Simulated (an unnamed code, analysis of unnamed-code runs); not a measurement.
# AlN (F-43m): Al_N, q = −2, part 2 of 2

Wanted: the geometry of Al_N at charge −2 in AlN (F-43m), and the states that it brings. We take a cell of 54 host atoms with 1 N taken out and 1 Al put in.

unnamed code; plane-wave PAW DFT, PBE; relaxation and single points of a defect supercell at fixed charge in a uniform background.

So far: The structure; Relaxing the atoms, PBE.

## 3. Levels and charges at this geometry

Level of this step: plane-wave PAW DFT, PBE; single point of a charged defect supercell on the structure relaxed with PBE; PAW set soft_1 (unnamed code).

Defect states can disperse in a cell of this size, so the energy is taken again at a 2×2×2 shifted mesh, on the relaxed structure. This run also reports how far each state near the gap is spread, and the spin density at the nuclei.

The sampling is now a 2×2×2 shifted mesh.

File qm2_M2.point/input.yaml:

```yaml
crystal:
  checkpoint: "../qm2_M2.relax_smeared.run"
  host: checkpoint
total_charge: -2
basis:
  ecutwfc: 420
  xc_grid: 2
hamiltonian:
  xc: pbe
  pseudopotentials: { kind: paw, paw: { folder: soft_1 } }
kpoints:
  mp_grid: { grid: [2, 2, 2], shift: [0.5, 0.5, 0.5] }
magnetization:
  spin_polarized: true
  initial_magnetization: 2
  spin_locking: { lock_magnetization: hard }
scf:
  occupations: { method: fermi_dirac, width: 0.01 }
  max_iter: 80
output:
  forces: true
  eigenvalues: true
  charged_corrections:
    epsilon: 4.64
    static_epsilon: 8.51
    defect_position: [0.416667, 0.416667, 0.416667]
  eigenstates: { localisation: true }
  populations: true
  efg: {}
  band_densities: [{ bands: [v1, v1] }, { bands: [c1, c1] }]
  write_density: true
  write_potential: true
  volumetric_format: npy
  elf: true
checkpoint:
  read: "../qm2_M2.relax_smeared.run"
  write: "../qm2_M2.point.run"
  compress: false
  write_wavefunctions: false
  write_every: 100000
```

Run with:

```bash
> dft run input.yaml --threads 4 --pin off --max-ram 7536MiB --backend cpu --events-out ev --progress --plain --runs-dir out
```

Numbers of over 12 decimals in the logs are rounded to 6 here.

Log:

```text
[...]
crystal.checkpoint: the structure is that of <dir>, a `relax` run, at its step 22: its result, under pbe at a charge of -2 e; 54 atoms read, 0 with a starting moment; crystal.structure_sha256 for this input is
[...]
Crystal: 54 atoms, lattice volume = 575.972 Å³
Basis set: ecut = 420 eV, 11191 PW (Γ), exchange–correlation on 128×128×128 points (8 copies of the dense FFT grid, shifted against one another)
Bands: 163, of which v1, the nominal top of the filled ones, is band 108 counted from 1 (107 counted from 0)
Symmetry: 1 space group operations
[...]
k-points: 4 of 8 (time reversal used)
[...]
Stability of the state it starts from, as read at its close in the collinear treatment: not read negative (Ritz values of 1 − χ₀K, real part plus size of imaginary part, from 0.57 to 1.0, by its mixing steps under no symmetry); [...]
Starting moments: Σ|m| = 2 μB on 54 of 54 sites; this step starts from the density that it was given
[...]
iter 1 solved again at ethr=2.52e-4 eV; its pass at ethr=3.10e-3 eV (dr2=5.44e-1 eV) is discarded
SCF iter   1: F=—  HF=-25075.367433 eV  |F-HF|=—  |Δ(HF+E_count)|=         —  Δρ=4.90e-3 (↑4.90e-3 ↓4.04e-3)  dr2=5.63e-1  dr2_m=8.39e-3  M=2.000 μB ∫|m|=2.080 μB  β_m=0.30  ethr=2.52e-4  ⟨swp⟩=8.4  Hψ=8172  notcnv=0  defer=2
[...]
spin=Collinear: Resta preconditioning applied to the charge; magnetization (m = ρ↑ − ρ↓) channel mixes plain (no charge-response kernel on spin).
SCF iter   2: F=—  HF=-25075.257626 eV  |F-HF|=—  |Δ(HF+E_count)|=   1.10e-1  Δρ=2.41e-3 (↑2.41e-3 ↓1.81e-3)  dr2=1.27e-1  dr2_m=3.81e-3  M=2.000 μB ∫|m|=2.078 μB  β_m=0.42  ethr=2.52e-4  ⟨swp⟩=2.6  Hψ=2108  notcnv=0  defer=172
[...]
SCF iter  11: F=-25075.240239 eV  HF=-25075.240239 eV  |F-HF|=5.75e-10  |Δ(HF+E_count)|=   1.48e-9  Δρ=2.54e-7 (↑2.07e-7 ↓2.54e-7)  dr2=1.02e-9  dr2_m=5.54e-11  M=2.000 μB ∫|m|=2.063 μB  ethr=3.71e-12  ⟨swp⟩=6.0  Hψ=5369  notcnv=0
SCF 1 converged in 11 iterations: F = -25075.240239 eV  dr2 = 1.02e-9
[...]
SCF converged after 11 iterations
[...]
Magnetization: 2.0000 μB (109.0000 up, 107.0000 down)
Absolute magnetization: 2.0667 μB (∫|ρ↑−ρ↓|, with the PAW one-centre terms)
[...]
Per-site moments (μB) at R_I (Å): [(0.00176722, 0.779449), (0.017413, 0.774410), (0.00173185, 0.750213), [... 51 left out ...]
Free energy (F): -25075.240239 eV
[...]
Internal energy: -25075.239292 eV  (E = F + TS)
E sigma→0 (E₀):  -25075.239765 eV
Entropy (-TS):   -0.000947 eV (-0.018 meV/atom)
Fermi energy:    10.092718 (↑ 10.432684, ↓ 10.079885) eV
[...]
--- Forces (eV/Å), atoms counted from 1 ---
  atom   1  Al    -0.05738178    -0.05824104    -0.00408148
  atom   2  N     -0.03513809    -0.03421481     0.11887286
  [... 7 atoms left out ...]
  atom  10  N      0.11361212     0.02126735     0.17141580
  [... 1 atom left out ...]
  atom  12  N      0.02238099     0.15080303     0.24596391
  [... 9 atoms left out ...]
  atom  22  N      0.01960607     0.11319942     0.16791113
  [... 4 atoms left out ...]
  atom  27  Al    -0.09782851    -0.09155752    -0.17294993
  atom  28  Al     0.01463109     0.01959442     0.03644245
  atom  29  Al    -0.14568949    -0.14492450     0.00466836
  [... 3 atoms left out ...]
  atom  33  Al     0.03244241    -0.10443621     0.22127796
  atom  34  N      0.05126151     0.11384608    -0.23562413
  [... 10 atoms left out ...]
  atom  45  Al    -0.10535843     0.02849336     0.21858469
  atom  46  N      0.11352178     0.05010114    -0.23173634
  [... 8 atoms left out ...]
  max |Σ_I F_I| component: 5.11e-6 eV/Å
--- PAW observables at the nuclei: V_zz in 10²¹ V/m², potentials from the cell's mean, atoms counted from 1 ---
  [... 18 lines on atoms farther from the defect left out ...]
  atom  10  N  V_zz =    -1.631997   η = 0.5292   by run symmetry: allowed
            electrostatic potential = -516.626057 V   contact ρ = 1415.024528 e/Å³   contact ρ_s (e/Å³): all electrons +0.242317, valence +0.266790
  [... 2 lines on atoms farther from the defect left out ...]
  atom  12  N  V_zz =    -1.957247   η = 0.6488   by run symmetry: allowed
[...]
atom  22  N  V_zz =    -1.639163   η = 0.5288   by run symmetry: allowed
[...]
atom  27  Al V_zz =    +1.340884   η = 0.8885   by run symmetry: allowed
[...]
atom  28  Al V_zz =    +6.183056   η = 0.0233   by run symmetry: allowed
[...]
atom  29  Al V_zz =    -2.175905   η = 0.6229   by run symmetry: allowed
[...]
atom  33  Al V_zz =    -1.222423   η = 0.9593   by run symmetry: allowed
[...]
atom  34  N  V_zz =    -1.671614   η = 0.5962   by run symmetry: allowed
[...]
atom  45  Al V_zz =    -1.200120   η = 0.9786   by run symmetry: allowed
[...]
atom  46  N  V_zz =    -1.658673   η = 0.5939   by run symmetry: allowed
[...]
--- Charged-cell corrections in eV (Makov–Payne, q = -2.000 e, ε = 4.640 of the electrons, 8.510 with the ions) ---
[...]
E_corr1          = +2.154614  (monopole, q²α_M/2εL)
  F Makov-Payne    = n/a  (the rows are of the electrons' constant alone; dft place-levels tells what screens the charge)
[...]
--- Band table (eV; the first three rows and the last of 8) ---
[...]
[... further k-points left out ...]
--- Löwdin populations: 54 sites ---
  site symbol       q [e]    m [muB]
     0     Al      1.9701     0.0141
     1      N      6.0076     0.0250
  [... 7 atoms left out ...]
     9      N      6.0099     0.0325
  [... 1 atom left out ...]
    11      N      6.0099     0.0805
  [... 9 atoms left out ...]
    21      N      6.0100     0.0321
  [... 4 atoms left out ...]
    26     Al      2.2366     0.0829
    27     Al      3.5050     0.4756
    28     Al      2.3094     0.2066
  [... 3 atoms left out ...]
    32     Al      2.2448     0.0704
    33      N      6.0074     0.0327
  [... 10 atoms left out ...]
    44     Al      2.2441     0.0719
    45      N      6.0073     0.0329
  [... 8 atoms left out ...]
  spilling = 0.008177 (of n_electrons = 216.000000)
--- Band densities, each state counted as filled ---
  window                                       electrons  max residual (eV)  cut levels
  bands: [v1, v1]                    1.000000 + 1.000000             2.9e-4           0
  bands: [c1, c1]                    1.000000 + 1.000000             3.7e-4           0
```

It took 2.4 min on 4 threads of Arm Neoverse N1, shared host; peak memory 2.2 GiB; 8.9 min of CPU time.

Under PBE at a 2×2×2 shifted mesh the largest force component on this structure is 0.28 eV/Å, so it isn't at rest in these settings.

From eigenstates.tsv, first k-point; energies on the run's zero. The participation number counts the atoms that a state is spread over, of 54; bands count from 0.

```tsv
spin	band	energy (eV)	occupation	participation	largest share on	share
down	101	6.576	1.00	18.6	N24	0.10
down	102	6.616	1.00	18.2	Al28	0.17
down	103	6.641	1.00	25.8	N26	0.07
down	104	6.656	1.00	21.8	N36	0.09
down	105	9.813	1.00	8.5	Al28	0.27
down	106	10.050	0.95	7.7	Al28	0.28
down	107	10.437	0.00	9.1	Al28	0.27
down	108	10.764	0.00	29.6	Al29	0.11
down	109	11.041	0.00	43.6	Al19	0.04
down	110	11.137	0.00	46.3	Al3	0.04
down	111	11.482	0.00	41.0	Al27	0.07
up	103	6.625	1.00	21.8	N52	0.10
up	104	6.631	1.00	21.3	N36	0.10
up	105	9.514	1.00	7.8	Al28	0.29
up	106	9.740	1.00	10.0	Al28	0.21
up	107	9.890	1.00	7.5	Al28	0.29
up	108	10.058	1.00	17.5	Al29	0.15
up	109	10.902	0.00	42.0	Al33	0.04
up	110	11.057	0.00	45.9	Al3	0.05
up	111	11.363	0.00	40.8	Al27	0.07
up	112	11.663	0.00	47.8	Al51	0.04
up	113	11.837	0.00	42.3	Al45	0.05
```

Under PBE at the first k-point of a 2×2×2 shifted mesh, the highest filled state is spin up, spread over 17 of 54 atoms, and the lowest empty one, 0.38 eV above it, is spin down, spread over 9 of 54 atoms.

Löwdin populations of the atoms near the centre, and their excess over far atoms of the same element, which can also hold differences between inequivalent host sites (the log counts sites from 0):

```tsv
atom	distance from the centre (Å)	electrons	excess
Al28	0.18	3.505	1.520
Al27	2.15	2.237	0.251
Al45	2.18	2.244	0.259
Al33	2.18	2.245	0.259
Al29	2.42	2.309	0.324
N10	3.18	6.010	0.003
N22	3.18	6.010	0.003
N34	3.19	6.007	0.000
```

The largest moments in the atoms' spheres: Al28 0.13, N12 0.06, N24 0.06, Al29 0.04, N30 0.03, N44 0.03 μB.

Contact couplings A = (2/3) μ0 ge μB gN μN ρs / (2S h), for each element's most abundant magnetic isotope:

```tsv
atom	isotope	distance from the centre (Å)	contact spin density (e/Å³)	A (MHz)
Al29	27Al	2.42	1.34	115.7
Al27	27Al	2.15	0.542	46.8
Al45	27Al	2.18	0.499	43.1
Al33	27Al	2.18	0.485	41.9
Al28	27Al	0.18	0.269	23.2
N12	14N	3.21	0.632	15.1
N24	14N	3.21	0.628	15.0
N30	14N	3.26	0.474	11.4
Al9	27Al	4.79	0.113	9.8
Al21	27Al	4.79	0.112	9.7
```

Spin density in the ac plane at fractional y = 0.417, through the centre, with atoms of N and Al within 0.45 Å of it.

Values in units of 1e-2 e/Å³, 13 rows by 16 columns, each cell a mean:
```
 0.1  0.0  0.1  0.1  0.0  0.0  0.0  0.0  0.0  0.1  0.1  0.0  0.2  0.5  0.3  0.2
 1.1  0.1  0.7  1.2  0.3  0.0  0.2  0.0  0.0  0.0  0.0  0.0  0.0  0.1  0.1  0.7
 3.7  3.8  0.7  0.6  0.3  0.7  3.3  0.5  0.1  0.1  0.1  0.1  0.1  0.1  0.1  0.6
 0.8  7.0  4.9  0.1  0.0  0.4  3.7  1.2  0.3  0.4  0.1  0.2  0.3  0.1  0.1  0.5
 0.6  0.5  0.6  0.4  1.5  1.4  0.4  0.2  0.1  0.4  0.3  0.0  0.0  0.0  0.0  0.4
 0.2  0.1  0.2  1.5  4.0  4.2  1.4  0.1  0.0  0.1  0.2  0.0  0.0  0.1  0.0  0.0
 0.3  1.1  0.3  1.8  4.7  3.4  0.7  0.7  1.1  0.3  0.2  0.6  0.3  0.4  0.2  0.2
 2.0  3.3  2.2  0.7  3.9  4.2  0.6  1.5  5.6  3.5  0.6  3.5  2.6  1.5  0.5  0.6
 0.6  0.3  0.6  0.1  1.0  2.6  1.0  1.1  6.0  7.2  2.6  0.4  0.8  0.2  0.3  0.4
 0.5  0.2  0.1  0.1  0.1  0.3  0.2  0.0  1.3  2.9  1.9  0.2  0.0  0.1  0.1  0.4
 0.6  0.3  0.0  0.1  0.1  0.0  0.0  0.0  0.0  0.1  0.2  0.6  0.3  0.1  0.1  0.1
 0.4  1.3  0.4  0.1  0.0  0.0 -0.2 -0.1  0.0  0.0  0.3  3.2  2.1  0.1  0.0  0.1
 0.4  2.3  1.5  0.2  0.1  0.0  0.1 -0.1  0.0  0.1  0.1  0.1  1.6  1.8  0.3  0.1
```
Columns run along a (9.3 Å), rows up along c (9.3 Å). Atoms in or near the plane, at fractional coordinates: N at (0.08, 0.09), N at (0.08, 0.42), N at (0.07, 0.76), N at (0.42, 0.07), Al at (0.41, 0.44), N at (0.42, 0.76), N at (0.76, 0.07), N at (0.76, 0.41), N at (0.75, 0.75).

Valence density in the ac plane at fractional y = 0.417, through the centre, with atoms of N and Al within 0.45 Å of it. It is the smooth field of the valence electrons, not physical close to the nuclei.

Ten even steps from '_' (0.1 e/Å³) to '@' (3.5 e/Å³), each cell a mean:
```
______....____________......____________......______
____________________________________________________
..________________....______________________________
----..__________..--==::__________..::::__________..
**%%**::________..==%%##--________::**##--..______..
++@@@@**..______..--%%@@##::______::##@@%%--..____..
::**%%**::________..==%%##--..____..==%%@@++::______
__::----..__________..::--::..______..--==--::______
________________________________________......______
____________________________________________________
____________________________________________________
::::..____________________________..::::..________..
==##++::__________________________::++**==..______..
==@@@@**..________________________..**@@@@==..____..
::**@@##--..______________________..--##@@##::______
__::====::..________________________..--++==::..____
____......______________________________......______
____________________________________________________
..__________________________________________________
::--::__________..::..____________..::::..________..
==##**--________..==**--..________..==**==..______..
--%%@@##::______..++@@%%==..______..**@@%%==..______
..++%%%%==..____..--%%@@##::______..--%%@@##::______
__..--==::..______..--**++::..______..--++++::..____
```
Columns run along a (9.3 Å), rows up along c (9.3 Å). Atoms in or near the plane, at fractional coordinates: N at (0.08, 0.09), N at (0.08, 0.42), N at (0.07, 0.76), N at (0.42, 0.07), Al at (0.41, 0.44), N at (0.42, 0.76), N at (0.76, 0.07), N at (0.76, 0.41), N at (0.75, 0.75).

ELF in the ac plane at fractional y = 0.417, through the centre, with atoms of N and Al within 0.45 Å of it. It is the smooth field of the valence electrons, not physical close to the nuclei.

Ten even steps from '0' (0.05) to '9' (0.91), each cell a mean:
```
04666630026788730036777620
21122211222233211212233212
86310013687410014775100036
99742114799851015898620048
86775214785686115887862148
83278413784168515862486237
97578621488679823885488525
68888532246789840488889711
14665336753356620036777510
21221137997311111122232211
76310037999731014775200025
99741035444553115898620037
87774135301136414887873137
83277337722217743773387327
97368637983017973686389625
68889734898447994378889721
14677631379867884126777510
21223310125655553111333211
87410013553222123564200025
99851015888520013788630037
87786114888863014788873037
84168514773487315873486226
98469832795279723895279624
68889850389889830489889821
```
Columns run along a (9.3 Å), rows up along c (9.3 Å). Atoms in or near the plane, at fractional coordinates: N at (0.08, 0.09), N at (0.08, 0.42), N at (0.07, 0.76), N at (0.42, 0.07), Al at (0.41, 0.44), N at (0.42, 0.76), N at (0.76, 0.07), N at (0.76, 0.41), N at (0.75, 0.75).

From the caveats of place-levels on the PBE run of this state at a 2×2×2 shifted mesh, each cut to its opening words:

- charge −2 (2 μB): it parts from the run at its places by a charge that spreads by about 2.2 Å along one vector (1.3 Å or more is wide), by its potential at epsilon 4.64, taken [...]
- charge −2 (2 μB): its alignment with the host at atomic sites is doubtful: the mean over the far sites moves by +0.2506 eV from their farther parts to their nearer, more than [...]
- charge −2 (2 μB): the host's ions (past the first shell or, of a walk that freed a part, those that it held) aren't shown at rest: they stand up to 0.170 Å off their sites, 1.85 [...]

## 4. What came out

```
charge                                                                 : −2
total moment                                                           : 2.00 μB, locked in the input
energy over the lowest state of this charge, uncorrected               : 0.36 eV
energy gained in the first finished relaxation of this state as set up : 7.67 eV, from the randomly displaced start
largest displacement from the ideal sites                              : 0.52 Å
neighbours of Al28                                                     : Al 2.24, Al 2.24, Al 2.24, Al 2.24, N 3.07, N 3.07, N 3.10 Å
move of Al28 off its site                                              : 0.19 Å
highest filled state at the first k-point                              : spin up, spread over 17 of 54 atoms
lowest empty state at the first k-point                                : 0.38 eV above it, spin down, spread over 9 of 54 atoms
```

In words: At charge −2 the cell relaxes by 7.67 eV from its start (a figure that depends in part on that start) in its first finished relaxation; after the last one (PBE) atoms stand up to 0.52 Å from the ideal sites; at the first k-point the highest filled state is spread over 17 of 54 atoms and the lowest empty one lies 0.38 eV above it. place-levels (PBE) holds charge −2 at 0 μB (lowest) and 2 μB (0.29 eV over the lowest), and puts (−1/−2) at 3.40 eV (with band filling) above the valence top, with a gap of 3.31 eV. Another run of this charge, with another spin or start, lies 0.36 eV lower under PBE at a 2×2×2 shifted mesh, so this is not the ground state. The energy fell by 7.669 eV from the randomly displaced start; against the sites as typed, Al29 ends farthest off, by 0.52 Å, once the mean shift is taken out. Under PBE the spin or a carrier reads as spread out; as far as it is, those hyperfine couplings shrink as the cell grows and aren't those of a centre alone. What this leaves open: PBE makes the gap too small and tends to spread out bound carriers; force components of up to 0.28 eV/Å remain in a run at the final settings.

[Logs are printed without paths, hosts, clocks, repeated set-up lines and the standing remarks that a program may print on its own settings, such as how far it seeks lower states.]

[Hosts, paths, dates, database ids (printed as entryN), source tags and the programs' standing remarks are cut or masked in the printed files.]

[A defect's name tells the site on which it was built; relaxed atoms can leave that site.]

[For some hosts the program warned that the k-mesh of the response run may be too coarse for force constants and the static dielectric constant; such warnings are not shown here.]
